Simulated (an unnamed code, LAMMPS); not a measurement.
## Glassy 68GeO2-32ZnO (mol %) (91 atoms): a reference run and its variants

Density of this cell: 4.31 g/cm³. The cell holds 91 atoms: 23 Ge, 11 Zn and 57 O. Its edges and angles: a = 10.832 Å, b = 10.832 Å, c = 10.832 Å, α = 90.0°, β = 90.0°, γ = 90.0°. 91 atoms (23 Ge, 11 Zn, 57 O) placed at random at 4 g/cm³, melted at 4000 K for 10 ps at fixed volume with the Morse and Coulomb pair potential with partial charges (Pedone, Malavasi, Menziani, Cormack and Segre, J. Phys. Chem. B 110, 11780 (2006)). Quenched from 4000 K to 300 K at 50 K/ps and fixed volume, held 10 ps at zero pressure, then minimised at fixed cell.

Geometry: as in the input.

Reference run: Kohn-Sham DFT, PBE, PAW (set soft_2), plane waves (unnamed code), cutoff 420 eV, Γ point, fixed occupations.

* r.m.s. force component: 0.8683 eV/Å
* pressure: 7.736 GPa
* gap (highest filled to lowest empty level): 1.2 eV
* SCF cycles: 10
* time: 4.5 min on 4 threads of Intel Xeon at 2.80GHz (Skylake/Cascade Lake), shared host

Variants, in no order:
A. cutoff 500 eV
B. functional BLYP
C. support functions low

Q: Order the variants from the smallest to the largest r.m.s. change of the forces.

A, C, B.

```
                 variant  Δ force, r.m.s. (meV/Å)  share of r.m.s. force (%)
        A. cutoff 500 eV                     1.25                      0.143
C. support functions low                     5.00                      0.576
      B. functional BLYP                     44.8                       5.16
```

[Logs are printed without paths, hosts, clocks, repeated set-up lines and the standing remarks that a program may print on its own settings, such as how far it seeks lower states.]

[Hosts, paths, dates, database ids (printed as entryN), source tags and the programs' standing remarks are cut or masked in the printed files.]
